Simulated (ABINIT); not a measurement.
# MgO (P6_3mc): making up for missing bands, part 2 of 2

Can a closure trick stand in for empty bands in GW on MgO (P6_3mc)?

ABINIT 10.8.3; PBEsol and many-body steps on it, plane waves. Known limits of the many-body steps: not at the basis limit; coarse k mesh.

So far. Step 3 (Screening, 3×3×2 mesh, 81 bands, screening to 152.4 eV): Local fields lower ε∞ by 7 %. On a Γ-centred mesh this coarse the value itself is usually too large, while a short band sum pulls it down. Step 4 (81 bands): The gap on the mesh goes from 3.36 eV to 5.34 eV, a correction of +1.98 eV.

## Step 6: 24 bands

This step: G0W0 on PBEsol, plane waves, norm-conserving pseudopotentials.

run.abi reads:

```
acell 3*1.0 Angstrom
rprim 
  3.307786986490 0.000000000027 0.000000000000
  -1.653893493269 2.864627560595 0.000000000000
  0.000000000000 0.000000000000 4.982881670000
ntypat 2
znucl 12 8
natom 4
typat 1 1 2 2
xred 
  0.333333333333 0.666666666667 0.002159740000
  0.666666666667 0.333333333333 0.502159740000
  0.333333333333 0.666666666667 0.402440260000
  0.666666666667 0.333333333333 0.902440260000
pp_dirpath "pseudos"
pseudos "Mg.upf, O.upf"
ecut 38
ngkpt 3 3 2
nshiftk 1
shiftk 0 0 0
kptopt 1
chksymbreak 0
istwfk *1
occopt 1
irdwfk 1
optdriver 4
nband 24
gwcalctyp 0
ecutsigx 38
symsigma 1
nkptgw 1
kptgw 
  0.0000000000 0.0000000000 0.0000000000
bdgw 
  14 18
ecuteps 5.6
irdscr 1
ppmodel 1
indata_prefix "in"
outdata_prefix "out"
tmpdata_prefix "tmp"
```

On the command line:

```console
> OMP_NUM_THREADS=1 mpirun -n 4 abinit run.abi > log
```

Numbers of over 12 decimals in the logs are rounded to 6 here.

Log:

```text
.Version 10.8.3 of ABINIT. v10.8.2 released Aug 2026.

 Symmetries : space group P6_3 m c (#186); Bravais hP (primitive hexag.)
[... echo of the input left out ...]
== DATASET  1 ==================================================================
-   mpi_nproc: 4, omp_nthreads: 1 (-1 if OMP is not activated)

--- !DatasetInfo
iteration_state: {dtset: 1, }
dimensions: {natom: 4, nkpt: 6, mband: 24, nsppol: 1, nspinor: 1, nspden: 1, mpw: 3588, }
cutoff_energies: {ecut:  38.0, pawecutdg:  -1.0, }
electrons: {nelect:   3.20000000E+01, charge:   0.00000000E+00, occopt:   1.00000000E+00, tsmear:   1.00000000E-02, }

 SIGMA: Calculation of the GW corrections

 Based on a program developped by R.W. Godby, V. Olevano, G. Onida, and L. Reining.
 Incorporated in ABINIT by V. Olevano, G.-M. Rignanese, and M. Torrent.
.Using double precision arithmetic ; gwpc =  8

[... cell and pseudopotentials left out ...]
--------------------------------------------------------------------------------

 ==== K-mesh for the wavefunctions ====
 Number of points in the irreducible wedge :     6
[... list of points left out ...]
 Together with 12 symmetry operations and time-reversal symmetry
 yields    18 points in the full Brillouin Zone.

 ==== Q-mesh for screening function ====
 Number of points in the irreducible wedge :     6
[... list of points left out ...]
 Together with 12 symmetry operations and time-reversal symmetry
 yields    18 points in the full Brillouin Zone.

 vcoul_init : cutoff-mode = AUXILIARY_FUNCTION
 q-points for optical limit:   1
     1)      0.000010    0.000020    0.000030
 setmesh: FFT mesh size selected  =    32x   32x   54
          total number of points  =        55296

 Number of electrons calculated from density =   32.0000; Expected =   32.0000
[...]
number of q-points in IBZ                           6
 number of symmetry operations                      12
 number of k-points in BZ                           18
 number of q-points in BZ                           18
 number of frequencies for dSigma/dE                 9
 frequency step for dSigma/dE [eV]                0.25
 number of omega for Sigma on real axis              0
 max omega for Sigma on real axis  [eV]           0.00
 zcut for avoiding poles [eV]                     0.10

 EPSILON^-1 parameters (SCR file):
 dimension of the eps^-1 matrix on file            197
 dimension of the eps^-1 matrix used               197
 number of plane-waves for wavefunctions          3549
 number of bands                                    24
 number of q-points in IBZ                           6
 number of frequencies                               2
 number of real frequencies                          1
 number of imag frequencies                          1

 matrix elements of self-energy operator (all in [eV])

 Perturbative Calculation

--- !SelfEnergy_ee
iteration_state: {dtset: 1, }
kpoint     : [   0.000,    0.000,    0.000, ]
spin       : 1
KS_gap     :    3.365
QP_gap     :    5.701
Delta_QP_KS:    2.336
data: !SigmaeeData |
     Band     E0 <VxcDFT>   SigX SigC(E0)      Z dSigC/dE  Sig(E)    E-E0       E
       14   1.814 -19.089 -24.713   4.883   0.772  -0.296 -19.661  -0.572   1.242
       15   1.814 -19.089 -24.713   4.883   0.772  -0.296 -19.661  -0.572   1.242
       16   2.259 -19.448 -24.889   4.817   0.773  -0.294 -19.930  -0.482   1.777
       17   5.624 -10.879  -6.575  -2.120   0.849  -0.178  -9.024   1.854   7.478
       18  10.677 -10.754  -5.463  -2.383   0.854  -0.172  -8.272   2.482  13.159

== END DATASET(S) ==============================================================
================================================================================

 -outvars: echo values of variables after computation  --------
           etotal      0.0000000000E+00
            nband          24
             nkpt           6
          spgroup         186
 [... the other variables as echoed above ...]

 Calculation completed.
```

The job ended after 2.2 s (4 MPI ranks of Arm Neoverse V2, shared host; peak memory 0.12 GiB; 8.3 s of CPU time).

Numbers from this step:

* G0W0 gap on the points computed: 5.701 eV
* starting gap on the mesh: 3.365 eV
* k of the valence top: 0, 0, 0
* k of the conduction bottom: 0, 0, 0
* Z at the valence top: 0.773
* Z at the conduction bottom: 0.849
* least direct G0W0 gap on the computed points: 5.701 eV

Against G0W0 in ABINIT (3×3×2 mesh, 81 bands, screening to 152.4 eV, Godby-Needs plasmon pole), the gap moves by +0.358 eV.

## Step 7: Screening, 3×3×2 mesh, 24 bands, screening to 152.4 eV

This step: RPA screening on PBEsol, plane waves, norm-conserving pseudopotentials.

Changes to run.abi since step 6:

```diff
@@ -25,15 +25,10 @@
 irdwfk 1
-optdriver 4
+optdriver 3
 nband 24
-gwcalctyp 0
-ecutsigx 38
-symsigma 1
-nkptgw 1
-kptgw 
-  0.0000000000 0.0000000000 0.0000000000
-bdgw 
-  14 18
 ecuteps 5.6
-irdscr 1
-ppmodel 1
+inclvkb 2
+awtr 1
+symchi 1
+gwcomp 1
+gwencomp 2
 indata_prefix "in"
```

Log:

```text
.Version 10.8.3 of ABINIT. v10.8.2 released Aug 2026.

 Symmetries : space group P6_3 m c (#186); Bravais hP (primitive hexag.)
[... echo of the input left out ...]
== DATASET  1 ==================================================================
-   mpi_nproc: 4, omp_nthreads: 1 (-1 if OMP is not activated)

--- !DatasetInfo
iteration_state: {dtset: 1, }
dimensions: {natom: 4, nkpt: 6, mband: 24, nsppol: 1, nspinor: 1, nspden: 1, mpw: 3588, }
cutoff_energies: {ecut:  38.0, pawecutdg:  -1.0, }
[...]
--------------------------------------------------------------------------------
[... chi0 elements left out ...]
 For q-point:  0.000010 0.000020 0.000030
  dielectric constant =   3.0257
  dielectric constant without local fields =   3.1625

  Average fulfillment of the sum rule on Im[epsilon] for q-point    1 :    107.11  [%]
[... wings left out ...]
  q-point number  2        q = ( 0.333333, 0.000000, 0.000000) [r.l.u.]
--------------------------------------------------------------------------------
[... chi0 elements left out ...]
  Average fulfillment of the sum rule on Im[epsilon] for q-point    2 :    115.86  [%]

 [... 4 further q-points ...]
```

Wall time 5.4 s (4 MPI ranks); peak memory 0.47 GiB; 21 s of CPU time.

This step gave:

| Property | Result |
| --- | --- |
| ε∞ with local fields, on this mesh, along the program's q direction | 3.026 |
| the same without local fields | 3.163 |
| plasma frequency | 30.57 eV |
| plane waves in the screening matrix | 197 |

## Step 8: 24 bands, completed

This step: G0W0 on PBEsol, plane waves, norm-conserving pseudopotentials.

Changes to run.abi since step 7:

```diff
@@ -25,8 +25,15 @@
 irdwfk 1
-optdriver 3
+optdriver 4
 nband 24
+gwcalctyp 0
+ecutsigx 38
+symsigma 1
+nkptgw 1
+kptgw 
+  0.0000000000 0.0000000000 0.0000000000
+bdgw 
+  14 18
 ecuteps 5.6
-inclvkb 2
-awtr 1
-symchi 1
+irdscr 1
+ppmodel 1
 gwcomp 1
```

Log:

```text
.Version 10.8.3 of ABINIT. v10.8.2 released Aug 2026.

 Symmetries : space group P6_3 m c (#186); Bravais hP (primitive hexag.)
[... echo of the input left out ...]
== DATASET  1 ==================================================================
-   mpi_nproc: 4, omp_nthreads: 1 (-1 if OMP is not activated)

--- !DatasetInfo
iteration_state: {dtset: 1, }
dimensions: {natom: 4, nkpt: 6, mband: 24, nsppol: 1, nspinor: 1, nspden: 1, mpw: 3588, }
cutoff_energies: {ecut:  38.0, pawecutdg:  -1.0, }
[...]
16   2.259 -19.448 -24.889   3.749   0.794  -0.259 -20.793  -1.345   0.914
       17   5.624 -10.879  -6.575  -2.993   0.856  -0.168  -9.757   1.122   6.746
       18  10.677 -10.754  -5.463  -3.468   0.864  -0.158  -9.179   1.575  12.252

== END DATASET(S) ==============================================================
================================================================================

 -outvars: echo values of variables after computation  --------
           etotal      0.0000000000E+00
            nband          24
             nkpt           6
          spgroup         186
 [... the other variables as echoed above ...]

 Calculation completed.
```

The job ended after 2.2 s (4 MPI ranks; peak memory 0.12 GiB).

Numbers from this step:

- G0W0 gap on the points computed: 5.832 eV
- starting gap on the mesh: 3.365 eV
- k of the valence top: 0, 0, 0
- k of the conduction bottom: 0, 0, 0
- least direct G0W0 gap on the computed points: 5.832 eV

Against G0W0 in ABINIT (3×3×2 mesh, 81 bands, screening to 152.4 eV, Godby-Needs plasmon pole), the gap moves by +0.489 eV.

## Step 9: Screening, 3×3×2 mesh, 39 bands, screening to 152.4 eV

This step: RPA screening on PBEsol, plane waves, norm-conserving pseudopotentials.

Changes to run.abi since step 8:

```diff
@@ -25,17 +25,8 @@
 irdwfk 1
-optdriver 4
-nband 24
-gwcalctyp 0
-ecutsigx 38
-symsigma 1
-nkptgw 1
-kptgw 
-  0.0000000000 0.0000000000 0.0000000000
-bdgw 
-  14 18
+optdriver 3
+nband 39
 ecuteps 5.6
-irdscr 1
-ppmodel 1
-gwcomp 1
-gwencomp 2
+inclvkb 2
+awtr 1
+symchi 1
 indata_prefix "in"
```

Log:

```text
.Version 10.8.3 of ABINIT. v10.8.2 released Aug 2026.

 Symmetries : space group P6_3 m c (#186); Bravais hP (primitive hexag.)
[... echo of the input left out ...]
== DATASET  1 ==================================================================
-   mpi_nproc: 4, omp_nthreads: 1 (-1 if OMP is not activated)

--- !DatasetInfo
iteration_state: {dtset: 1, }
dimensions: {natom: 4, nkpt: 6, mband: 39, nsppol: 1, nspinor: 1, nspden: 1, mpw: 3588, }
cutoff_energies: {ecut:  38.0, pawecutdg:  -1.0, }
[...]
--------------------------------------------------------------------------------
[... chi0 elements left out ...]
 For q-point:  0.000010 0.000020 0.000030
  dielectric constant =   3.1200
  dielectric constant without local fields =   3.3400

  Average fulfillment of the sum rule on Im[epsilon] for q-point    1 :     23.04  [%]
[... wings left out ...]
  q-point number  2        q = ( 0.333333, 0.000000, 0.000000) [r.l.u.]
--------------------------------------------------------------------------------
[... chi0 elements left out ...]
  Average fulfillment of the sum rule on Im[epsilon] for q-point    2 :     29.51  [%]

 [... 4 further q-points ...]
```

Wall time 4.2 s (4 MPI ranks); peak memory 0.5 GiB.

Numbers from this step:

```yaml
eps_infinity_with_local_fields_on_this_mesh_along_the_program_s_q_direction: 3.12
the_same_without_local_fields: 3.34
plasma_frequency: 30.57 eV
plane_waves_in_the_screening_matrix: 197
```

## Step 10: 39 bands

This step: G0W0 on PBEsol, plane waves, norm-conserving pseudopotentials.

Changes to run.abi since step 9:

```diff
@@ -25,8 +25,15 @@
 irdwfk 1
-optdriver 3
+optdriver 4
 nband 39
+gwcalctyp 0
+ecutsigx 38
+symsigma 1
+nkptgw 1
+kptgw 
+  0.0000000000 0.0000000000 0.0000000000
+bdgw 
+  14 18
 ecuteps 5.6
-inclvkb 2
-awtr 1
-symchi 1
+irdscr 1
+ppmodel 1
 indata_prefix "in"
```

Log:

```text
.Version 10.8.3 of ABINIT. v10.8.2 released Aug 2026.

 Symmetries : space group P6_3 m c (#186); Bravais hP (primitive hexag.)
[... echo of the input left out ...]
== DATASET  1 ==================================================================
-   mpi_nproc: 4, omp_nthreads: 1 (-1 if OMP is not activated)

--- !DatasetInfo
iteration_state: {dtset: 1, }
dimensions: {natom: 4, nkpt: 6, mband: 39, nsppol: 1, nspinor: 1, nspden: 1, mpw: 3588, }
cutoff_energies: {ecut:  38.0, pawecutdg:  -1.0, }
[...]
16   2.259 -19.448 -24.889   4.657   0.789  -0.267 -20.067  -0.619   1.640
       17   5.624 -10.879  -6.575  -2.671   0.851  -0.175  -9.489   1.390   7.014
       18  10.677 -10.754  -5.463  -3.153   0.852  -0.174  -8.933   1.820  12.498

== END DATASET(S) ==============================================================
================================================================================

 -outvars: echo values of variables after computation  --------
           etotal      0.0000000000E+00
            nband          39
             nkpt           6
          spgroup         186
 [... the other variables as echoed above ...]

 Calculation completed.
```

It took 2.5 s on 4 MPI ranks; peak memory 0.12 GiB; 9.3 s of CPU time.

Numbers from this step:

- G0W0 gap on the points computed: 5.374 eV
- starting gap on the mesh: 3.365 eV
- k of the valence top: 0, 0, 0
- k of the conduction bottom: 0, 0, 0
- least direct G0W0 gap on the computed points: 5.374 eV

Against G0W0 in ABINIT (3×3×2 mesh, 81 bands, screening to 152.4 eV, Godby-Needs plasmon pole), the gap moves by +0.031 eV.

## Step 11: Screening, 3×3×2 mesh, 39 bands, screening to 152.4 eV

This step: RPA screening on PBEsol, plane waves, norm-conserving pseudopotentials.

Changes to run.abi since step 10:

```diff
@@ -25,15 +25,10 @@
 irdwfk 1
-optdriver 4
+optdriver 3
 nband 39
-gwcalctyp 0
-ecutsigx 38
-symsigma 1
-nkptgw 1
-kptgw 
-  0.0000000000 0.0000000000 0.0000000000
-bdgw 
-  14 18
 ecuteps 5.6
-irdscr 1
-ppmodel 1
+inclvkb 2
+awtr 1
+symchi 1
+gwcomp 1
+gwencomp 2
 indata_prefix "in"
```

Log:

```text
.Version 10.8.3 of ABINIT. v10.8.2 released Aug 2026.

 Symmetries : space group P6_3 m c (#186); Bravais hP (primitive hexag.)
[... echo of the input left out ...]
== DATASET  1 ==================================================================
-   mpi_nproc: 4, omp_nthreads: 1 (-1 if OMP is not activated)

--- !DatasetInfo
iteration_state: {dtset: 1, }
dimensions: {natom: 4, nkpt: 6, mband: 39, nsppol: 1, nspinor: 1, nspden: 1, mpw: 3588, }
cutoff_energies: {ecut:  38.0, pawecutdg:  -1.0, }
[...]
--------------------------------------------------------------------------------
[... chi0 elements left out ...]
 For q-point:  0.000010 0.000020 0.000030
  dielectric constant =   3.1303
  dielectric constant without local fields =   3.3400

  Average fulfillment of the sum rule on Im[epsilon] for q-point    1 :    104.36  [%]
[... wings left out ...]
  q-point number  2        q = ( 0.333333, 0.000000, 0.000000) [r.l.u.]
--------------------------------------------------------------------------------
[... chi0 elements left out ...]
  Average fulfillment of the sum rule on Im[epsilon] for q-point    2 :    107.32  [%]

 [... 4 further q-points ...]
```

Wall time 10 s (4 MPI ranks); peak memory 0.53 GiB; 41 s of CPU time.

Numbers from this step:

| Quantity | Value |
| --- | --- |
| ε∞ with local fields, on this mesh, along the program's q direction | 3.130 |
| the same without local fields | 3.34 |
| plasma frequency | 30.57 eV |
| plane waves in the screening matrix | 197 |

## Step 12: 39 bands, completed

This step: G0W0 on PBEsol, plane waves, norm-conserving pseudopotentials.

Changes to run.abi since step 11:

```diff
@@ -25,8 +25,15 @@
 irdwfk 1
-optdriver 3
+optdriver 4
 nband 39
+gwcalctyp 0
+ecutsigx 38
+symsigma 1
+nkptgw 1
+kptgw 
+  0.0000000000 0.0000000000 0.0000000000
+bdgw 
+  14 18
 ecuteps 5.6
-inclvkb 2
-awtr 1
-symchi 1
+irdscr 1
+ppmodel 1
 gwcomp 1
```

Log:

```text
.Version 10.8.3 of ABINIT. v10.8.2 released Aug 2026.

 Symmetries : space group P6_3 m c (#186); Bravais hP (primitive hexag.)
[... echo of the input left out ...]
== DATASET  1 ==================================================================
-   mpi_nproc: 4, omp_nthreads: 1 (-1 if OMP is not activated)

--- !DatasetInfo
iteration_state: {dtset: 1, }
dimensions: {natom: 4, nkpt: 6, mband: 39, nsppol: 1, nspinor: 1, nspden: 1, mpw: 3588, }
cutoff_energies: {ecut:  38.0, pawecutdg:  -1.0, }
[...]
16   2.259 -19.448 -24.889   3.783   0.793  -0.261 -20.763  -1.315   0.944
       17   5.624 -10.879  -6.575  -3.244   0.853  -0.172  -9.975   0.904   6.528
       18  10.677 -10.754  -5.463  -3.876   0.855  -0.170  -9.545   1.209  11.886

== END DATASET(S) ==============================================================
================================================================================

 -outvars: echo values of variables after computation  --------
           etotal      0.0000000000E+00
            nband          39
             nkpt           6
          spgroup         186
 [... the other variables as echoed above ...]

 Calculation completed.
```

Wall time 2.4 s (4 MPI ranks); peak memory 0.12 GiB; 9.3 s of CPU time.

This step gave:

```yaml
g0w0_gap_on_the_points_computed: 5.584 eV
starting_gap_on_the_mesh: 3.365 eV
k_of_the_valence_top: 0, 0, 0
k_of_the_conduction_bottom: 0, 0, 0
least_direct_g0w0_gap_on_the_computed_points: 5.584 eV
```

Against G0W0 in ABINIT (3×3×2 mesh, 81 bands, screening to 152.4 eV, Godby-Needs plasmon pole), the gap moves by +0.241 eV.

## Step 13: Side by side

Times are wall times on 4 MPI ranks of Arm Neoverse V2, shared host, good to a factor of about two. A run's time includes the screening step that it read.

```
                run   mesh  bands  screening cutoff (eV)  DFT gap (eV)  gap on the mesh (eV)  direct (eV)  ε∞ used   time
           81 bands  3×3×2     81                  152.4         3.365                 5.343        5.343     3.15   12 s
           24 bands  3×3×2     24                  152.4         3.365                 5.701        5.701     3.01  4.8 s
24 bands, completed  3×3×2     24                  152.4         3.365                 5.832        5.832     3.03  7.6 s
           39 bands  3×3×2     39                  152.4         3.365                 5.374        5.374     3.12  6.7 s
39 bands, completed  3×3×2     39                  152.4         3.365                 5.584        5.584     3.13   13 s
```

## Step 14: What came out

```
81 bands            : 5.343 eV
24 bands            : 5.701 eV
24 bands, completed : 5.832 eV
39 bands            : 5.374 eV
39 bands, completed : 5.584 eV
```

What this shows: 24 bands: +0.358 eV against 81 bands. 24 bands, completed: +0.489 eV against 81 bands. 39 bands: +0.031 eV against 81 bands. 39 bands, completed: +0.241 eV against 81 bands. The row with most bands is itself short of the limit, so it is no exact reference, and agreement of a truncated run with it can be a cancellation between the edges. In the G0W0 runs levels were corrected at 1 k point alone, so a gap called «on the mesh» is the least over those, and an edge elsewhere would be missed. The 3×3×2 mesh is coarse for this cell, which bears on the long-range parts of exchange and screening.

[Paths, hosts, dates, memory and timing lines, banners, echoed tables and standing remarks are left out of the program output.]

[Logs are printed without paths, hosts, clocks, repeated set-up lines and the standing remarks that a program may print on its own settings, such as how far it seeks lower states.]

[Runs of the session that timed out or met a known fault of the program may be left out.]

[Hosts, paths, dates, database ids (printed as entryN), source tags and the programs' standing remarks are cut or masked in the printed files.]

[G0W0 gaps are taken among the corrected bands and points alone; a level outside them can change the order at an edge.]

[Where the unnamed code stands beside ABINIT at settings called matched, ABINIT's density can come from a denser mesh and the files from another edition; pairs whose starting gaps differed by over 0.03 eV were left out, so agreement reads better than it is.]
